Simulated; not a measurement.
**Charge state 0 of N_S in SrAl2S4 (Cccm)**

How does the lattice of SrAl2S4 (Cccm) respond to N_S at charge 0, and which states lie at the filling edge? The model is a cell of 56 host atoms with 1 S taken out and 1 N put in.

Calculated with an electronic-structure code; plane-wave PAW DFT, PBEsol; relaxation and single points of a defect supercell.

Report form: the programs' logs are mostly left out.

### Step 1. The structure

The cell holds 56 atoms: 8 Sr, 16 Al, 31 S and 1 N. Its edges and angles: a = 14.695 Å, b = 11.978 Å, c = 11.937 Å, α = 75.8°, β = 52.2°, γ = 52.0°. It derives from SrAl2S4 (space group Cccm). Nearest the centre at fractional (0.324, 0.676, 0.591): N26 at 0.00 Å, Al13 at 2.25 Å, Al10 at 2.29 Å, Sr6 at 3.07 Å, Sr2 at 3.07 Å, S30 at 3.27 Å, S29 at 3.42 Å, S31 at 3.63 Å.

The host's dielectric constants go in as inputs: (5.15, 4.65, 4.64) for the electrons alone, (9.32, 8.46, 7.92) with the ions, computed on the host (DFPT, PBEsol).

The cell's shortest repeat is 11.8 Å.

The run is spin-polarised, with the moment locked to 1 μB.

### Step 2. Relaxing the atoms, PBEsol

Each atom starts 0.05 Å or so off its site in a random direction: a symmetric start keeps its symmetry, and would miss off-centre moves and Jahn–Teller distortions. Forces are taken at one point at (¼, ¼, ¼). The electron count is odd, so at least one spin is unpaired; this run locks the moment at 1 μB.

q0_M1.relax/input.yaml reads:

```yaml
crystal:
  lattice:
    - [0.0, 10.36681714, 10.41477439]
    - [5.91708564, 0.0, 10.41477439]
    - [5.91708564, 10.36681714, 0.0]
  atoms:
    - { symbol: Sr, position: [0.375, 0.875, 0.125] }
    - { symbol: Sr, position: [0.375, 0.875, 0.625] }
    - { symbol: Sr, position: [0.875, 0.375, 0.125] }
    - { symbol: Sr, position: [0.875, 0.375, 0.625] }
    - { symbol: Sr, position: [0.125, 0.625, 0.375] }
    - { symbol: Sr, position: [0.125, 0.625, 0.875] }
    - { symbol: Sr, position: [0.625, 0.125, 0.375] }
    - { symbol: Sr, position: [0.625, 0.125, 0.875] }
[... 44 atom lines left out ...]
    - { symbol: S, position: [0.41743096, 0.41743096, 0.33256904] }
    - { symbol: S, position: [0.41743096, 0.41743096, 0.83256904] }
    - { symbol: S, position: [0.91743096, 0.91743096, 0.33256904] }
    - { symbol: S, position: [0.91743096, 0.91743096, 0.83256904] }
  supercell: [1, 1, 1]
  defects: [{ substitution: { at: 25, symbol: "N" } }]
basis:
  ecutwfc: 420
  xc_grid: 2
hamiltonian:
  xc: pbesol
kpoints:
  mp_grid: { grid: [1, 1, 1], shift: [0.25, 0.25, 0.25] }
magnetization:
  spin_polarized: true
  initial_magnetization: 1
  spin_locking: { lock_magnetization: hard }
scf:
  occupations: { method: fixed }
  max_iter: 100
output:
  forces: true
  charged_corrections: { epsilon: [5.15, 4.65, 4.64], static_epsilon: [9.32, 8.46, 7.92] }
relax:
  f_tol: 0.02
  max_steps: 80
  random_displacement: { amplitude: 0.05, seed: 4462 }
checkpoint:
  write: "../q0_M1.relax.run"
  compress: false
  write_wavefunctions: true
  write_every: 100000
```

The run is started by

```sh
dft run input.yaml --threads 2 --pin off --max-ram 3768MiB --backend cpu --events-out ev --progress --plain --runs-dir out
```

The job ended after 11 min (2 threads of Arm Neoverse V2, shared host; peak memory 3.1 GiB; 22 min of CPU time).

Relaxation path:

```csv
step,energy less that of the first step (eV),largest force component (eV/Å)
1,0.0000,3.2110
2,-1.3187,2.2314
3,-1.8791,0.5967
4,-2.0383,0.6406
5,-2.0966,0.2790
6,-2.0312,0.2743
7,-2.1273,0.0539
8,-2.1296,0.0391
9,-2.1313,0.0268
10,-2.1319,0.0139
```

Relaxation step 6 was tried and not accepted.

The atoms that moved most (Å, from the sites as typed, ahead of the random displacement):

```csv
atom,dx,dy,dz,length
N26,0.112,-0.460,-0.159,0.500
Sr6,-0.196,-0.142,0.160,0.291
Al13,0.101,0.244,-0.029,0.266
S47,0.091,0.122,-0.022,0.154
S29,0.005,0.104,-0.055,0.118
S53,0.050,0.098,0.005,0.110
Al10,0.049,0.086,-0.002,0.099
Al11,0.060,0.060,0.008,0.085
```

The largest force component ends at 0.0139 eV/Å, within the tolerance of 0.02 eV/Å. The energy fell by 2.13 eV, counted from the randomly displaced start.

Neighbours of N26 at the end:

```csv
atom,distance (Å)
Al13,1.833
Al10,1.847
Sr6,2.793
S29,2.870
Sr2,3.254
S30,3.408
S56,3.446
S46,3.576
S50,3.610
```

### Step 3. Single point on the relaxed structure

This run also reports how far each state near the gap is spread, and the spin density at the nuclei.

q0_M1.point/input.yaml reads:

```yaml
crystal:
  checkpoint: "../q0_M1.relax.run"
  host: checkpoint
basis:
  ecutwfc: 420
  xc_grid: 2
hamiltonian:
  xc: pbesol
kpoints:
  mp_grid: { grid: [1, 1, 1], shift: [0.25, 0.25, 0.25] }
magnetization:
  spin_polarized: true
  initial_magnetization: 1
  spin_locking: { lock_magnetization: hard }
scf:
  occupations: { method: fixed }
  max_iter: 100
output:
  forces: true
  eigenvalues: true
  charged_corrections:
    epsilon: [5.15, 4.65, 4.64]
    static_epsilon: [9.32, 8.46, 7.92]
    defect_position: [0.322457, 0.677543, 0.588355]
  eigenstates: { localisation: true }
  populations: true
  efg: {}
  band_densities: [{ bands: [v1, v1] }, { bands: [c1, c1] }]
  write_density: true
  write_potential: true
  volumetric_format: npy
  elf: true
checkpoint:
  read: "../q0_M1.relax.run"
  write: "../q0_M1.point.run"
  compress: false
  write_wavefunctions: false
  write_every: 100000
```

It took 71 s on 2 threads; peak memory 2.7 GiB.

States next to the filling edge at the first k-point, on the run's own zero (eigenstates.tsv). The participation number counts the atoms that a state is spread over, of 56; bands count from 0.

```csv
spin,band,energy (eV),occupation,participation,largest share on,share
down,153,4.026,1.00,25.1,N26,0.10
down,154,4.063,1.00,24.1,S27,0.10
down,155,4.177,1.00,25.7,S43,0.06
down,156,4.224,1.00,26.9,S29,0.08
down,157,4.251,1.00,21.5,S35,0.08
down,158,4.417,1.00,4.7,N26,0.44
down,159,5.055,0.00,2.8,N26,0.54
down,160,8.355,0.00,40.6,Sr2,0.05
down,161,8.423,0.00,45.1,Sr4,0.04
down,162,8.452,0.00,45.4,Al9,0.04
down,163,8.479,0.00,40.6,Al23,0.05
up,154,3.947,1.00,13.7,N26,0.23
up,155,4.144,1.00,31.6,N26,0.06
up,156,4.200,1.00,31.6,S55,0.05
up,157,4.218,1.00,19.5,S29,0.12
up,158,4.248,1.00,25.3,S35,0.07
up,159,4.279,1.00,21.7,N26,0.13
up,160,8.353,0.00,40.7,Sr2,0.05
up,161,8.410,0.00,43.5,Al13,0.05
up,162,8.431,0.00,45.2,Sr4,0.05
up,163,8.477,0.00,40.8,Al23,0.05
up,164,8.561,0.00,46.2,Al21,0.04
```

Under PBEsol at one point at (¼, ¼, ¼), the highest filled state is spin down, spread over 5 of 56 atoms, and the lowest empty one, 0.64 eV above it, is spin down, spread over 3 of 56 atoms.

Valence electrons by atom (Löwdin), nearest atoms first, with the excess over far atoms of the same element, which can also hold differences between inequivalent host sites (the log counts sites from 0):

```csv
atom,distance from the centre (Å),electrons,excess
N26,0.50,5.927,-
Al13,2.01,2.322,-0.132
Al10,2.26,2.362,-0.091
Sr6,2.81,8.301,-0.017
Sr2,3.01,8.304,-0.014
S30,3.22,6.573,0.005
S29,3.32,6.515,-0.053
S31,3.61,6.566,-0.002
```

The largest moments in the atoms' spheres: N26 0.44, S29 0.16, S30 0.01, S45 0.01, S55 0.01, S25 0.01 μB.

Isotropic hyperfine couplings from the contact spin densities (Fermi contact term with core polarisation, no dipolar part), the largest:

```csv
atom,isotope,distance from the centre (Å),contact spin density (e/Å³),A (MHz)
Al13,27Al,2.01,-0.221,-38.1
Al10,27Al,2.26,-0.169,-29.2
N26,14N,0.50,0.301,14.4
S30,33S,3.22,0.125,6.3
Al15,27Al,5.80,0.0341,5.9
Al9,27Al,5.46,0.0266,4.6
Al12,27Al,3.74,0.0235,4.1
S25,33S,5.96,0.0514,2.6
Al14,27Al,3.84,0.0149,2.6
S31,33S,3.61,0.0137,0.7
```

Spin density in the ab plane at fractional z = 0.591, through the centre, with atoms of Sr and Al and N and S within 0.45 Å of it.

Ten even steps from '0' (0.00 e/Å³) to '9' (0.59 e/Å³), each cell a mean:
```
00000000000000000000000000000000000000000
00000000000000000000000000000000000000000
00000000000000000000000000000000000000000
00000000000000000000000000000000000000000
00000000000000000000000000000000000000000
00000000121000000000000000000000000000000
00000000138673100000000000000000000000000
00000000002499300000000000000000000000000
00000000000003210000000000000000000000000
00000000000000000000000000000000000000000
00000000000000000000000000000000000000000
00000000000000000000000000000000000000000
00000000000000000000000000000000000000000
00000000000000000000000000000000000000000
00000000000000000000000000000000000000000
00000000000000000000000000000000000000000
00000000000000000000000000000000000000000
00000000000000000000000000000000000000000
00000000000000000000000000000000000000000
00000000000000000000000000000000000000000
00000000000000000000000000000000000000000
00000000000000000000000000000000000000000
00000000000000000000000000000000000000000
00000000000000000000000000000000000000000
```
Columns run along a (14.7 Å), rows up along b (12.0 Å). Atoms in or near the plane, at fractional coordinates: Sr at (0.37, 0.87), Sr at (0.87, 0.38), Al at (0.12, 0.88), Al at (0.62, 0.38), Al at (0.13, 0.37), Al at (0.63, 0.87), N at (0.28, 0.70), S at (0.83, 0.17), S at (0.34, 0.16), S at (0.84, 0.66).

Electrostatic potential energy in the ab plane at fractional z = 0.591, through the centre, with atoms of Sr and Al and N and S within 0.45 Å of it. With pseudopotentials it is smooth inside the atoms' cores, unlike the true potential.

Ten even steps from '0' (-34 eV) to '9' (10 eV), each cell a mean:
```
98877788999876668899999877888999999999999
99754567999873003689998765578999999999999
99865655799974000058999865555899999999999
99986555589987300016899975565589999999999
99998755578999851014789998654578999999999
99999988753589987656789999877777789999999
99999999960016999888899999999885114799999
99999999995002899999999999999996101279999
99877899999855899999999877999999611027999
99863479999999999999999743589999974237999
99974247999999999999999863258999999888999
99998657899999999999999887567999888899999
99887888999999999999998767788999876678999
99865568999999999999998645568999861014789
99875555789999999999998756656899872000268
89986555579999999999999865655689986200037
89998755468999999999999997555688998741026
89999987777778999999999999887776568987667
89999999986212689999999999999973002699888
99999999998301148999999999999996112169999
99887899999731105899999878999999621027999
99975579999985225899999854689999985347999
99986447999999888899999874358999999989999
99988767899988899999999987667999999999999
```
Columns run along a (14.7 Å; values clipped at the 3rd and 97th percentile), rows up along b (12.0 Å). Atoms in or near the plane, at fractional coordinates: Sr at (0.37, 0.87), Sr at (0.87, 0.38), Al at (0.12, 0.88), Al at (0.62, 0.38), Al at (0.13, 0.37), Al at (0.63, 0.87), N at (0.28, 0.70), S at (0.83, 0.17), S at (0.34, 0.16), S at (0.84, 0.66).

ELF in the ab plane at fractional z = 0.591, through the centre, with atoms of Sr and Al and N and S within 0.45 Å of it. It is the smooth field of the valence electrons, not physical close to the nuclei.

Values, 13 rows by 16 columns, each cell a mean:
```
0.20 0.33 0.64 0.52 0.16 0.66 0.40 0.07 0.21 0.35 0.68 0.60 0.13 0.02 0.04 0.04
0.23 0.37 0.07 0.27 0.12 0.69 0.64 0.41 0.26 0.47 0.11 0.26 0.09 0.01 0.00 0.03
0.06 0.23 0.23 0.70 0.61 0.28 0.73 0.71 0.09 0.28 0.21 0.56 0.64 0.33 0.04 0.02
0.35 0.20 0.12 0.60 0.56 0.60 0.14 0.17 0.21 0.22 0.10 0.52 0.80 0.75 0.46 0.09
0.64 0.85 0.47 0.25 0.71 0.76 0.27 0.09 0.68 0.85 0.52 0.19 0.69 0.49 0.82 0.20
0.32 0.83 0.84 0.40 0.22 0.52 0.22 0.03 0.43 0.83 0.84 0.47 0.25 0.73 0.83 0.30
0.13 0.52 0.81 0.62 0.09 0.04 0.03 0.03 0.17 0.60 0.83 0.65 0.11 0.34 0.28 0.10
0.30 0.38 0.35 0.40 0.08 0.01 0.01 0.04 0.25 0.21 0.33 0.37 0.13 0.76 0.70 0.20
0.17 0.47 0.14 0.33 0.29 0.07 0.01 0.01 0.12 0.31 0.08 0.46 0.36 0.43 0.71 0.66
0.08 0.12 0.19 0.64 0.83 0.66 0.19 0.03 0.09 0.09 0.17 0.68 0.81 0.65 0.39 0.46
0.45 0.58 0.19 0.34 0.71 0.51 0.71 0.12 0.55 0.58 0.19 0.33 0.64 0.43 0.71 0.10
0.47 0.87 0.79 0.25 0.54 0.73 0.85 0.29 0.46 0.88 0.79 0.24 0.49 0.75 0.84 0.27
0.18 0.73 0.83 0.61 0.09 0.38 0.60 0.21 0.15 0.68 0.83 0.63 0.10 0.40 0.55 0.16
```
Columns run along a (14.7 Å), rows up along b (12.0 Å). Atoms in or near the plane, at fractional coordinates: Sr at (0.37, 0.87), Sr at (0.87, 0.38), Al at (0.12, 0.88), Al at (0.62, 0.38), Al at (0.13, 0.37), Al at (0.63, 0.87), N at (0.28, 0.70), S at (0.83, 0.17), S at (0.34, 0.16), S at (0.84, 0.66).

### Step 4. A twin run

The first relaxation is repeated from another random start, with a change in its input.

q0_M1.try1/input.yaml reads:

```yaml
crystal:
  lattice:
    - [0.0, 10.36681714, 10.41477439]
    - [5.91708564, 0.0, 10.41477439]
    - [5.91708564, 10.36681714, 0.0]
  atoms:
    - { symbol: Sr, position: [0.375, 0.875, 0.125] }
    - { symbol: Sr, position: [0.375, 0.875, 0.625] }
[... 3 atom lines left out ...]
    - { symbol: Sr, position: [0.125, 0.625, 0.875] }
[... 3 atom lines left out ...]
    - { symbol: Al, position: [0.11860939, 0.88139061, 0.61981368] }
[... 1 atom line left out ...]
    - { symbol: Al, position: [0.61860939, 0.38139061, 0.61981368] }
    - { symbol: Al, position: [0.38139061, 0.61860939, 0.38018632] }
    - { symbol: Al, position: [0.38139061, 0.61860939, 0.88018632] }
[... 11 atom lines left out ...]
    - { symbol: S, position: [0.32363615, 0.67636385, 0.59106717] }
[... 2 atom lines left out ...]
    - { symbol: S, position: [0.17636385, 0.82363615, 0.40893283] }
    - { symbol: S, position: [0.17636385, 0.82363615, 0.90893283] }
    - { symbol: S, position: [0.67636385, 0.32363615, 0.40893283] }
[... 14 atom lines left out ...]
    - { symbol: S, position: [0.08256904, 0.08256904, 0.66743096] }
[... 9 atom lines left out ...]
    - { symbol: S, position: [0.91743096, 0.91743096, 0.83256904] }
  supercell: [1, 1, 1]
  defects: [{ substitution: { at: 25, symbol: "N" } }]
basis:
  ecutwfc: 420
  xc_grid: 2
hamiltonian:
  xc: pbesol
kpoints:
  mp_grid: { grid: [1, 1, 1], shift: [0.25, 0.25, 0.25] }
magnetization:
  spin_polarized: true
  initial_magnetization: 1
  spin_locking: { lock_magnetization: hard }
scf:
  occupations: { method: fixed }
  max_iter: 100
output:
  forces: true
  charged_corrections:
    epsilon: [5.15, 4.65, 4.64]
    static_epsilon: [9.32, 8.46, 7.92]
    defect_position: [0.322457, 0.677543, 0.588355]
relax:
  f_tol: 0.2
  max_steps: 40
  random_displacement: { amplitude: 0.05, seed: 4562 }
```

Elapsed: 7.1 min, on 2 threads; peak memory 2.9 GiB; 14 min of CPU time.

The run converged with other settings, drawn as a test and not checked for convergence; the results below rest on the first set.

What was changed: loose forces.

Its energy stands 0.008 eV above that of the sound run.

From the caveats of place-levels on the PBEsol run of this state at one point at (¼, ¼, ¼), each cut to its opening words:

- charge 0 (1 μB): its displacements don't fall off away from the defect: farther atoms stand 0.04 Å off the host's places

### Step 5. Results

| Quantity | Value |
| --- | --- |
| charge | 0 |
| total moment | 1.00 μB, locked in the input |
| energy gained in the first finished relaxation of this state as set up | 2.13 eV, from the randomly displaced start |
| largest displacement from the ideal sites | 0.50 Å |
| neighbours of N26 | Al 1.83, Al 1.85, Sr 2.79, S 2.87, Sr 3.25, S 3.41, S 3.45 Å |
| move of N26 off its site | 0.50 Å |
| highest filled state at the first k-point | spin down, spread over 5 of 56 atoms |
| lowest empty state at the first k-point | 0.64 eV above it, spin down, spread over 3 of 56 atoms |
| largest moment in an atom's sphere | 0.44 μB on N26 |
| largest contact hyperfine coupling | -38 MHz (27Al, Al13) |

At charge 0 the cell relaxes by 2.13 eV from its start (a figure that depends in part on that start) in its first finished relaxation; after the last one (PBEsol) atoms stand up to 0.50 Å from the ideal sites; at the first k-point the highest filled state is spread over 5 of 56 atoms and the lowest empty one lies 0.64 eV above it. place-levels (PBEsol) holds charge 0 at 1 μB, and puts (0/−1) at 0.60 eV above the valence top, with a gap of 3.80 eV. The energy fell by 2.132 eV from the randomly displaced start; against the sites as typed, N26 ends farthest off, by 0.50 Å. Limits: one k-point off the zone centre stands for the whole zone; PBEsol makes the gap too small and tends to spread out bound carriers.

[Logs are printed without paths, hosts, clocks, repeated set-up lines and the standing remarks that a program may print on its own settings, such as how far it seeks lower states.]

[Hosts, paths, dates, database ids (printed as entryN), source tags and the programs' standing remarks are cut or masked in the printed files.]

[A defect's name tells the site on which it was built; relaxed atoms can leave that site.]

[For some hosts the program warned that the k-mesh of the response run may be too coarse for force constants and the static dielectric constant; such warnings are not shown here.]
